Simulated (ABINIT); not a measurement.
**Rb2Te: electron–phonon self-energy of the band edges in ABINIT**

How far do phonons shift the band edges of Rb2Te, and how fast does the sum over wavevectors converge?

Calculated with ABINIT 10.8.3; DFT LDA, scalar-relativistic, plane waves, PseudoDojo norm-conserving pseudopotentials.

**1. The structure**

Symmetry: Fm-3m, No. 225, cubic system. Conventional cell: a = 8.562 Å, b = 8.562 Å, c = 8.562 Å, α = 90.00°, β = 90.00°, γ = 90.00°. Rb has 4 Te at 3.71 Å nearest. Nearest to Te lie 8 Rb at 3.71 Å. Farther neighbours and most contacts between anions are not listed.

**2. Relaxing the structure**

Band edges move by tens of meV for each per cent of volume, so cell and ions are relaxed before anything is read from the bands.

relax.abi

```
# relaxation
ionmov 2
optcell 2
ecutsm 0.5
dilatmx 1.08
ntime 40
tolmxf 2.0d-06
tolvrs 1.0d-14
prtwf 0
prtden 0
chksymtnons 0

# basis, mesh and filling
ecut 41.0
ngkpt 4 4 4
nshiftk 1
shiftk 0.0 0.0 0.0
istwfk *1
occopt 1
nband 17
nstep 100
diemac 9.0
prtebands 0
prtgsr 0

# cell and atoms
acell 3*1.0 Angstrom
rprim 
    -4.28110443 0.0 4.28110443
    0.0 4.28110443 4.28110443
    -4.28110443 4.28110443 0.0
ntypat 2
znucl 37 52
natom 3
typat 1 1 2
xred 
    0.75 0.75 0.75
    0.25 0.25 0.25
    0.0 0.0 0.0
pp_dirpath "./pseudo"
pseudos "Rb.upf, Te.upf"
```

On the command line:

```sh
> OMP_NUM_THREADS=1 mpirun -n 4 abinit relax.abi > relax.log
```

Numbers of over 12 decimals in the logs are rounded to 6 here.

The log of the run:

```text
- input  file    -> relax.abi
- output file    -> relax.abo
- root for input  files -> relaxi
- root for output files -> relaxo

 Symmetries : space group Fm -3 m (#225); Bravais cF (face-center cubic)
================================================================================
 Values of the parameters that define the memory need of the present run
     intxc =       0    ionmov =       2      iscf =       7    lmnmax =       6
[...]
0.04688    0.09375
           xangst     -6.1978833429E+00  6.1978833429E+00  6.1978833429E+00
[...]
xcart     -1.1712302078E+01  1.1712302078E+01  1.1712302078E+01
[...]
xred      7.5000000000E-01  7.5000000000E-01  7.5000000000E-01
                       2.5000000000E-01  2.5000000000E-01  2.5000000000E-01
                       3.4958368344E-31  1.3704813034E-31 -3.4575862466E-31
            znucl       37.00000   52.00000

================================================================================
[key lines of the parts left out:]
pressure_GPa:   4.8976E-06
Total energy (etotal) [Ha]= -1.58960827805196E+02
```

Wall time 4.7 min (4 MPI ranks of Arm Neoverse N1, shared host); peak memory 0.17 GiB.

Step by step:

```tsv
step	energy less that of the first step (eV)	largest force (eV/Å)	volume (Å³)
1	0.0000	0.0000	156.93
2	-0.0047	0.0000	156.32
3	-0.0660	0.0000	138.28
4	-0.0686	0.0000	141.54
5	-0.0687	0.0000	141.10
6	-0.0687	0.0000	141.09
```

```tsv
conventional cell, symmetrised	before	after	change
a (Å)	8.562	8.264	-3.5 %
b (Å)	8.562	8.264	-3.5 %
c (Å)	8.562	8.264	-3.5 %
volume (Å³/atom)	52.31	47.03	-10.1 %
```

Final coordinates:

```cif
data_structure
_symmetry_space_group_name_H-M 'P 1'
_symmetry_Int_Tables_number 1
_cell_length_a 5.8434
_cell_length_b 5.8434
_cell_length_c 5.8434
_cell_angle_alpha 60.000
_cell_angle_beta 60.000
_cell_angle_gamma 60.000
_cell_volume 141.09
loop_
_atom_site_label
_atom_site_type_symbol
_atom_site_fract_x
_atom_site_fract_y
_atom_site_fract_z
_atom_site_occupancy
Rb1 Rb 0.75000 0.75000 0.75000 1
Rb2 Rb 0.25000 0.25000 0.25000 1
Te3 Te 0.00000 0.00000 0.00000 1
```

This step gave:

```
free energy     : -4325.5445 eV
volume per atom : 47.03 Å³
pressure        : 4.90e-6 GPa
```

The cell shrank by 10.1 % in volume.

**3. Ground state**

The ground state, with its potential written out for the Sternheimer part of the self-energy.

gs.abi

```
# ground state
tolvrs 1.0d-16
prtden 1
prtwf 1

# basis, mesh and filling
ecut 41.0
ngkpt 4 4 4
nshiftk 1
shiftk 0.0 0.0 0.0
istwfk *1
occopt 1
nband 17
nstep 100
diemac 9.0
prtebands 0
prtgsr 0

# cell and atoms
acell 3*1.0 Angstrom
rprim 
    -4.131922231 0.0 4.131922231
    0.0 4.131922231 4.131922231
    -4.131922231 4.131922231 0.0
ntypat 2
znucl 37 52
natom 3
typat 1 1 2
xred 
    0.75 0.75 0.75
    0.25 0.25 0.25
    0.0 0.0 0.0
pp_dirpath "./pseudo"
pseudos "Rb.upf, Te.upf"

prtpot 1
```

On the command line:

```sh
> OMP_NUM_THREADS=1 mpirun -n 4 abinit gs.abi > gs.log
```

The log of the run:

```text
- input  file    -> gs.abi
- output file    -> gs.abo
- root for input  files -> gsi
- root for output files -> gso

 Symmetries : space group Fm -3 m (#225); Bravais cF (face-center cubic)
================================================================================
 Values of the parameters that define the memory need of the present run
     intxc =       0    ionmov =       0      iscf =       7    lmnmax =       6
     lnmax =       6     mgfft =      64  mpssoang =       3    mqgrid =    3001
[...]
0.04688    0.09375
           xangst     -6.1978833465E+00  6.1978833465E+00  6.1978833465E+00
[...]
xcart     -1.1712302085E+01  1.1712302085E+01  1.1712302085E+01
[...]
xred      7.5000000000E-01  7.5000000000E-01  7.5000000000E-01
                       2.5000000000E-01  2.5000000000E-01  2.5000000000E-01
                       0.0000000000E+00  0.0000000000E+00  0.0000000000E+00
            znucl       37.00000   52.00000

================================================================================
[key lines of the parts left out:]
pressure_GPa:  -7.7695E-03
```

Wall time 42 s (4 MPI ranks); peak memory 0.14 GiB.

Numbers from this step:

```
pressure : -0.007770 GPa
```

The run ends at a pressure of -0.01 GPa.

**4. Linear response on the coarse mesh**

Phonons and first-order potentials on the 2×2×2 mesh, with the field response for the long-range dipole terms.

dfpt.abi

```
ndtset 4

# common to the responses
getwfk_filepath "gso_WFK"
nqpt 1
kptopt 3
rfphon 1
rfatpol 1 3
rfdir 1 1 1
tolvrs 1.0d-08
prtpot 1
prtwf 0
prepgkk 0

# d/dk
qpt1 0.0 0.0 0.0
kptopt1 2
rfphon1 0
rfelfd1 2
iscf1 -3
tolvrs1 0.0
tolwfr1 1.0d-18
prtwf1 1
prtpot1 0

# zone centre: displacements and field
qpt2 0.0 0.0 0.0
kptopt2 2
rfelfd2 3
getddk2 1

# the other wavevectors
qpt3 0.5 0.0 0.0
qpt4 0.5 0.5 0.0
getwfq_filepath3 "gso_WFK"
getwfq_filepath4 "gso_WFK"

# basis, mesh and filling
ecut 41.0
ngkpt 4 4 4
nshiftk 1
shiftk 0.0 0.0 0.0
istwfk *1
occopt 1
nband 17
nstep 100
diemac 9.0
prtebands 0
prtgsr 0

# cell and atoms
acell 3*1.0 Angstrom
rprim 
    -4.131922231 0.0 4.131922231
    0.0 4.131922231 4.131922231
    -4.131922231 4.131922231 0.0
ntypat 2
znucl 37 52
natom 3
typat 1 1 2
xred 
    0.75 0.75 0.75
    0.25 0.25 0.25
    0.0 0.0 0.0
pp_dirpath "./pseudo"
pseudos "Rb.upf, Te.upf"
```

On the command line:

```sh
> OMP_NUM_THREADS=1 mpirun -n 4 abinit dfpt.abi > dfpt.log
```

The log of the run:

```text
- input  file    -> dfpt.abi
- output file    -> dfpt.abo
- root for input  files -> dfpti
- root for output files -> dfpto

 DATASET    1 : space group Fm -3 m (#225); Bravais cF (face-center cubic)
================================================================================
 Values of the parameters that define the memory need for DATASET  1 (RF).
     intxc =       0      iscf =      -3    lmnmax =       6     lnmax =       6
     mgfft =      64  mpssoang =       3    mqgrid =    3001     natom =       3
[...]
[...]
                       outvars : Printing only first  50 k-points.
           xangst     -6.1978833465E+00  6.1978833465E+00  6.1978833465E+00
[...]
xcart     -1.1712302085E+01  1.1712302085E+01  1.1712302085E+01
[...]
xred      7.5000000000E-01  7.5000000000E-01  7.5000000000E-01
                       2.5000000000E-01  2.5000000000E-01  2.5000000000E-01
                       0.0000000000E+00  0.0000000000E+00  0.0000000000E+00
            znucl       37.00000   52.00000

================================================================================
```

Wall time 25 min (4 MPI ranks); peak memory 0.34 GiB; 1.7 h of CPU time.

ε∞:

```
3.71 0.00 0.00
0.00 3.71 0.00
0.00 0.00 3.71
```

The ε∞ is isotropic, 3.71.

**5. Bands for the sum, k-mesh 2×2×2**

The sum over wavevectors needs wavefunctions at k + q, with a few empty bands.

nscf2_27.abi

```
# bands on the mesh of the sum
iscf -2
getden_filepath "gso_DEN"
tolwfr 1.0d-16
nbdbuf 4
prtwf 1

# basis, mesh and filling
ecut 41.0
ngkpt 2 2 2
nshiftk 1
shiftk 0.0 0.0 0.0
istwfk *1
occopt 1
nband 31
nstep 100
diemac 9.0
prtebands 0
prtgsr 0

# cell and atoms
acell 3*1.0 Angstrom
rprim 
    -4.131922231 0.0 4.131922231
    0.0 4.131922231 4.131922231
    -4.131922231 4.131922231 0.0
ntypat 2
znucl 37 52
natom 3
typat 1 1 2
xred 
    0.75 0.75 0.75
    0.25 0.25 0.25
    0.0 0.0 0.0
pp_dirpath "./pseudo"
pseudos "Rb.upf, Te.upf"
```

On the command line:

```sh
> OMP_NUM_THREADS=1 mpirun -n 4 abinit nscf2_27.abi > nscf2_27.log
```

The log of the run:

```text
- input  file    -> nscf2_27.abi
- output file    -> nscf2_27.abo
- root for input  files -> nscf2_27i
- root for output files -> nscf2_27o

 Symmetries : space group Fm -3 m (#225); Bravais cF (face-center cubic)
================================================================================
 Values of the parameters that define the memory need of the present run
     intxc =       0    ionmov =       0      iscf =      -2    lmnmax =       6
     lnmax =       6     mgfft =      64  mpssoang =       3    mqgrid =    3001
[...]
[...]
           tolwfr      1.00000000E-16
            typat      1  1  2
              wtk        0.12500    0.50000    0.37500
           xangst     -6.1978833465E+00  6.1978833465E+00  6.1978833465E+00
[...]
xcart     -1.1712302085E+01  1.1712302085E+01  1.1712302085E+01
[...]
xred      7.5000000000E-01  7.5000000000E-01  7.5000000000E-01
                       2.5000000000E-01  2.5000000000E-01  2.5000000000E-01
                       0.0000000000E+00  0.0000000000E+00  0.0000000000E+00
            znucl       37.00000   52.00000

================================================================================
```

Wall time 25 s (4 MPI ranks); peak memory 0.1 GiB; 1.7 min of CPU time.

This step gave:

- gap on the mesh of this run: 1.807 eV

**6. The electron–phonon self-energy, k-mesh 2×2×2, fine mesh 2×2×2**

The Fan–Migdal and Debye–Waller terms at the band edges. High empty bands enter by the Sternheimer equation, and the divergence of polar coupling at the zone centre is integrated analytically.

eph_q2.abi

```
# electron-phonon self-energy
optdriver 7
eph_task 4
getddb_filepath "merged_DDB"
getdvdb_filepath "merged_DVDB"
getwfk_filepath "nscf2_27o_WFK"
getpot_filepath "gso_POT"
ddb_ngqpt 2 2 2
eph_ngqpt_fine 2 2 2
eph_stern 1
eph_intmeth 1
zcut 0.01 eV
tmesh 0.0 100.0 9
gw_qprange 0
symsigma 1
eph_frohl_ntheta 12
nfreqsp 241
freqspmax 2.4 eV
prtphdos 0
mixprec 1
boxcutmin 1.1
tolwfr 1.0d-14

# basis, mesh and filling
ecut 41.0
ngkpt 2 2 2
nshiftk 1
shiftk 0.0 0.0 0.0
istwfk *1
occopt 1
nband 27
nstep 100
diemac 9.0
prtebands 0
prtgsr 0

# cell and atoms
acell 3*1.0 Angstrom
rprim 
    -4.131922231 0.0 4.131922231
    0.0 4.131922231 4.131922231
    -4.131922231 4.131922231 0.0
ntypat 2
znucl 37 52
natom 3
typat 1 1 2
xred 
    0.75 0.75 0.75
    0.25 0.25 0.25
    0.0 0.0 0.0
pp_dirpath "./pseudo"
pseudos "Rb.upf, Te.upf"
```

mrgddb.in

```
merged_DDB
merged
3
dfpto_DS2_DDB
dfpto_DS3_DDB
dfpto_DS4_DDB
```

mrgdv.in

```
merged_DVDB
merged
8
dfpto_DS2_POT1
dfpto_DS2_POT7
dfpto_DS3_POT1
dfpto_DS3_POT2
dfpto_DS3_POT7
dfpto_DS3_POT8
dfpto_DS4_POT1
dfpto_DS4_POT7
```

On the command line:

```sh
> OMP_NUM_THREADS=1 mpirun -n 4 abinit eph_q2.abi > eph_q2.log
```

The log of the run:

```text
- input  file    -> eph_q2.abi
- output file    -> eph_q2.abo
- root for input  files -> eph_q2i
- root for output files -> eph_q2o

 Symmetries : space group Fm -3 m (#225); Bravais cF (face-center cubic)
================================================================================
 Values of the parameters that define the memory need of the present run
     intxc =       0    ionmov =       0      iscf =       7    lmnmax =       6
     lnmax =       6     mgfft =      36  mpssoang =       3    mqgrid =    3001
[...]
tmesh      0.00000000E+00  1.00000000E+02  9.00000000E+00
            typat      1  1  2
           xangst     -6.1978833465E+00  6.1978833465E+00  6.1978833465E+00
[...]
xcart     -1.1712302085E+01  1.1712302085E+01  1.1712302085E+01
[...]
xred      7.5000000000E-01  7.5000000000E-01  7.5000000000E-01
                       2.5000000000E-01  2.5000000000E-01  2.5000000000E-01
                       0.0000000000E+00  0.0000000000E+00  0.0000000000E+00
             zcut      3.67493222E-04 Hartree
            znucl       37.00000   52.00000

================================================================================
```

Run time: 20 s. Hardware: 4 MPI ranks; peak memory 0.13 GiB.

Bands 1 to 17 are filled; E_QP and Z are left blank where the level sits near a pole and the linearised equation fails. Self energy, by row:

```tsv
T (K)	k1	k2	k3	band	E_KS (eV)	E_QP (eV)	E_QP - E_KS (eV)	Re Sigma(E_KS) (eV)	Im Sigma(E_KS) (eV)	Z	Fan-Migdal (eV)	Debye-Waller (eV)
0	0.5	0.5	0	16	0.343	0.523	0.18	0.176	-0.004	1.022	0.065	0.111
0	0.5	0.5	0	17	0.343	0.523	0.18	0.176	-0.004	1.022	0.065	0.111
0	0.5	0.5	0	18	3.15	2.999	-0.15	-0.183	-0.015	0.822	-0.3	0.117
300	0.5	0.5	0	16	0.343	-	-	0.211	-0.024	-	-0.681	0.892
300	0.5	0.5	0	17	0.343	-	-	0.211	-0.024	-	-0.681	0.892
300	0.5	0.5	0	18	3.15	-	-	-0.176	-0.069	-	-1.108	0.932
600	0.5	0.5	0	16	0.343	-	-	0.254	-0.048	-	-1.522	1.776
600	0.5	0.5	0	17	0.343	-	-	0.254	-0.048	-	-1.522	1.776
600	0.5	0.5	0	18	3.15	-	-	-0.169	-0.136	-	-2.024	1.855
0	0	0	0	15	0.025	0.174	0.149	0.158	-0.001	0.945	0.098	0.06
0	0	0	0	16	0.025	0.174	0.149	0.158	-0.001	0.945	0.098	0.06
0	0	0	0	17	0.025	0.174	0.149	0.158	-0.001	0.945	0.098	0.06
0	0	0	0	18	2.15	1.979	-0.171	-0.172	0	0.995	-0.307	0.136
300	0	0	0	15	0.025	0.131	0.106	0.137	-0.003	0.771	-0.366	0.503
300	0	0	0	16	0.025	0.131	0.106	0.137	-0.003	0.771	-0.366	0.503
300	0	0	0	17	0.025	0.131	0.106	0.137	-0.003	0.771	-0.366	0.503
300	0	0	0	18	2.15	1.958	-0.192	-0.199	0	0.965	-1.252	1.053
600	0	0	0	15	0.025	0.094	0.069	0.109	-0.006	0.632	-0.892	1.001
600	0	0	0	16	0.025	0.094	0.069	0.109	-0.006	0.632	-0.892	1.001
600	0	0	0	17	0.025	0.094	0.069	0.109	-0.006	0.632	-0.892	1.001
600	0	0	0	18	2.15	1.934	-0.216	-0.232	-0.001	0.933	-2.328	2.097
```

Non-adiabatic Allen-Heine-Cardona theory, fixed cell. Shift of the fundamental gap, on the mass shell against temperature:

```tsv
temperature (K)	shift of the fundamental gap, on the mass shell (meV)
0	-348
100	-362
200	-385
300	-410
400	-436
500	-461
600	-486
700	-511
800	-537
```

**7. Self-energy, k-mesh 4×4×4, fine mesh 4×4×4**

A denser mesh for the sum, with the potentials interpolated from the coarse one.

eph_q4.abi, as its differences from eph_q2.abi of step 6:

```diff
@@ -5,6 +5,6 @@
 getdvdb_filepath "merged_DVDB"
-getwfk_filepath "nscf2_27o_WFK"
+getwfk_filepath "nscf4_27o_WFK"
 getpot_filepath "gso_POT"
 ddb_ngqpt 2 2 2
-eph_ngqpt_fine 2 2 2
+eph_ngqpt_fine 4 4 4
 eph_stern 1
@@ -25,3 +25,3 @@
 ecut 41.0
-ngkpt 2 2 2
+ngkpt 4 4 4
 nshiftk 1
```

On the command line:

```sh
> OMP_NUM_THREADS=1 mpirun -n 4 abinit eph_q4.abi > eph_q4.log
```

The log of the run:

```text
- input  file    -> eph_q4.abi
- output file    -> eph_q4.abo
- root for input  files -> eph_q4i
- root for output files -> eph_q4o

 Symmetries : space group Fm -3 m (#225); Bravais cF (face-center cubic)
================================================================================
 Values of the parameters that define the memory need of the present run
     intxc =       0    ionmov =       0      iscf =       7    lmnmax =       6
     lnmax =       6     mgfft =      36  mpssoang =       3    mqgrid =    3001
[...]
tmesh      0.00000000E+00  1.00000000E+02  9.00000000E+00
            typat      1  1  2
           xangst     -6.1978833465E+00  6.1978833465E+00  6.1978833465E+00
[...]
xcart     -1.1712302085E+01  1.1712302085E+01  1.1712302085E+01
[...]
xred      7.5000000000E-01  7.5000000000E-01  7.5000000000E-01
                       2.5000000000E-01  2.5000000000E-01  2.5000000000E-01
                       0.0000000000E+00  0.0000000000E+00  0.0000000000E+00
             zcut      3.67493222E-04 Hartree
            znucl       37.00000   52.00000

================================================================================
```

Run time: 37 s. Hardware: 4 MPI ranks; peak memory 0.18 GiB; 2.5 min of CPU time.

Bands 1 to 17 are filled; E_QP and Z are left blank where the level sits near a pole and the linearised equation fails. Self energy, by row:

```tsv
T (K)	k1	k2	k3	band	E_KS (eV)	E_QP (eV)	E_QP - E_KS (eV)	Re Sigma(E_KS) (eV)	Im Sigma(E_KS) (eV)	Z	Fan-Migdal (eV)	Debye-Waller (eV)
0	0.5	0.5	0	16	0.343	0.425	0.082	0.099	-0.003	0.826	-0.022	0.12
0	0.5	0.5	0	17	0.343	0.425	0.082	0.099	-0.003	0.826	-0.022	0.12
0	0.5	0.5	0	18	3.15	3.057	-0.093	-0.113	-0.004	0.822	-0.239	0.126
300	0.5	0.5	0	16	0.343	-	-	0.155	-0.032	-	-0.881	1.036
300	0.5	0.5	0	17	0.343	-	-	0.155	-0.032	-	-0.881	1.036
300	0.5	0.5	0	18	3.15	-	-	-0.271	-0.024	-	-1.352	1.081
600	0.5	0.5	0	16	0.343	-	-	0.223	-0.066	-	-1.84	2.063
600	0.5	0.5	0	17	0.343	-	-	0.223	-0.066	-	-1.84	2.063
600	0.5	0.5	0	18	3.15	-	-	-0.456	-0.049	-	-2.609	2.153
0	0	0	0	15	0.025	-	-	0.067	-0.012	-	0.002	0.065
0	0	0	0	16	0.025	-	-	0.067	-0.012	-	0.002	0.065
0	0	0	0	17	0.025	-	-	0.067	-0.012	-	0.002	0.065
0	0	0	0	18	2.15	2.054	-0.097	-0.097	0	0.992	-0.244	0.146
300	0	0	0	15	0.025	-	-	-0.001	-0.05	-	-0.585	0.585
300	0	0	0	16	0.025	-	-	-0.001	-0.05	-	-0.585	0.585
300	0	0	0	17	0.025	-	-	-0.001	-0.05	-	-0.585	0.585
300	0	0	0	18	2.15	1.98	-0.171	-0.181	-0.001	0.943	-1.402	1.221
600	0	0	0	15	0.025	-	-	-0.083	-0.095	-	-1.248	1.165
600	0	0	0	16	0.025	-	-	-0.083	-0.095	-	-1.248	1.165
600	0	0	0	17	0.025	-	-	-0.083	-0.095	-	-1.248	1.165
600	0	0	0	18	2.15	1.902	-0.248	-0.278	-0.001	0.892	-2.709	2.432
```

Non-adiabatic Allen-Heine-Cardona theory, fixed cell. Shift of the fundamental gap, on the mass shell against temperature:

```tsv
temperature (K)	shift of the fundamental gap, on the mass shell (meV)
0	-196
100	-229
200	-281
300	-336
400	-391
500	-445
600	-501
700	-556
800	-612
```

On the mass shell the zero-point shift moves by +152 meV from the mesh before.

**8. Self-energy, k-mesh 6×6×6, fine mesh 6×6×6**

A denser mesh for the sum, with the potentials interpolated from the coarse one.

eph_q6.abi, as its differences from eph_q4.abi of step 7:

```diff
@@ -5,6 +5,6 @@
 getdvdb_filepath "merged_DVDB"
-getwfk_filepath "nscf4_27o_WFK"
+getwfk_filepath "nscf6_27o_WFK"
 getpot_filepath "gso_POT"
 ddb_ngqpt 2 2 2
-eph_ngqpt_fine 4 4 4
+eph_ngqpt_fine 6 6 6
 eph_stern 1
@@ -25,3 +25,3 @@
 ecut 41.0
-ngkpt 4 4 4
+ngkpt 6 6 6
 nshiftk 1
```

On the command line:

```sh
> OMP_NUM_THREADS=1 mpirun -n 4 abinit eph_q6.abi > eph_q6.log
```

The log of the run:

```text
- input  file    -> eph_q6.abi
- output file    -> eph_q6.abo
- root for input  files -> eph_q6i
- root for output files -> eph_q6o

 Symmetries : space group Fm -3 m (#225); Bravais cF (face-center cubic)
================================================================================
 Values of the parameters that define the memory need of the present run
     intxc =       0    ionmov =       0      iscf =       7    lmnmax =       6
     lnmax =       6     mgfft =      36  mpssoang =       3    mqgrid =    3001
[...]
tmesh      0.00000000E+00  1.00000000E+02  9.00000000E+00
            typat      1  1  2
           xangst     -6.1978833465E+00  6.1978833465E+00  6.1978833465E+00
[...]
xcart     -1.1712302085E+01  1.1712302085E+01  1.1712302085E+01
[...]
xred      7.5000000000E-01  7.5000000000E-01  7.5000000000E-01
                       2.5000000000E-01  2.5000000000E-01  2.5000000000E-01
                       0.0000000000E+00  0.0000000000E+00  0.0000000000E+00
             zcut      3.67493222E-04 Hartree
            znucl       37.00000   52.00000

================================================================================
```

Elapsed: 73 s, on 4 MPI ranks; peak memory 0.22 GiB.

Bands 1 to 17 are filled; E_QP and Z are left blank where the level sits near a pole and the linearised equation fails. Self energy, by row:

```tsv
T (K)	k1	k2	k3	band	E_KS (eV)	E_QP (eV)	E_QP - E_KS (eV)	Re Sigma(E_KS) (eV)	Im Sigma(E_KS) (eV)	Z	Fan-Migdal (eV)	Debye-Waller (eV)
0	0.5	0.5	0	16	0.343	0.401	0.058	0.078	-0.005	0.739	-0.044	0.122
0	0.5	0.5	0	17	0.343	0.401	0.058	0.078	-0.005	0.739	-0.044	0.122
0	0.5	0.5	0	18	3.15	3.077	-0.072	-0.079	-0.001	0.915	-0.208	0.128
300	0.5	0.5	0	16	0.343	-	-	0.163	-0.041	-	-0.939	1.102
300	0.5	0.5	0	17	0.343	-	-	0.163	-0.041	-	-0.939	1.102
300	0.5	0.5	0	18	3.15	3.019	-0.131	-0.206	-0.008	0.634	-1.356	1.149
600	0.5	0.5	0	16	0.343	-	-	0.268	-0.086	-	-1.927	2.195
600	0.5	0.5	0	17	0.343	-	-	0.268	-0.086	-	-1.927	2.195
600	0.5	0.5	0	18	3.15	-	-	-0.355	-0.016	-	-2.645	2.29
0	0	0	0	15	0.025	0.045	0.019	0.03	-0.006	0.652	-0.036	0.066
0	0	0	0	16	0.025	0.045	0.019	0.03	-0.006	0.652	-0.036	0.066
0	0	0	0	17	0.025	0.045	0.019	0.03	-0.006	0.652	-0.036	0.066
0	0	0	0	18	2.15	2.08	-0.07	-0.071	0	0.99	-0.22	0.149
300	0	0	0	15	0.025	-	-	-0.048	-0.023	-	-0.672	0.624
300	0	0	0	16	0.025	-	-	-0.048	-0.023	-	-0.672	0.624
300	0	0	0	17	0.025	-	-	-0.048	-0.023	-	-0.672	0.624
300	0	0	0	18	2.15	1.998	-0.153	-0.164	-0.001	0.932	-1.459	1.295
600	0	0	0	15	0.025	-	-	-0.145	-0.044	-	-1.388	1.244
600	0	0	0	16	0.025	-	-	-0.145	-0.044	-	-1.388	1.244
600	0	0	0	17	0.025	-	-	-0.145	-0.044	-	-1.388	1.244
600	0	0	0	18	2.15	1.914	-0.236	-0.271	-0.001	0.874	-2.85	2.58
```

Non-adiabatic Allen-Heine-Cardona theory, fixed cell. Table of shift of the fundamental gap, on the mass shell by temperature:

```tsv
temperature (K)	shift of the fundamental gap, on the mass shell (meV)
0	-149
100	-189
200	-256
300	-327
400	-396
500	-467
600	-539
700	-609
800	-680
```

On the mass shell the zero-point shift moves by +47 meV from the mesh before.

[end of part 1 of 2]

[Launcher and loader lines and one remark on files are left out of these logs.]

[Logs are printed without paths, hosts, clocks, repeated set-up lines and the standing remarks that a program may print on its own settings, such as how far it seeks lower states.]

[Hosts, paths, dates, database ids (printed as entryN), source tags and the programs' standing remarks are cut or masked in the printed files.]
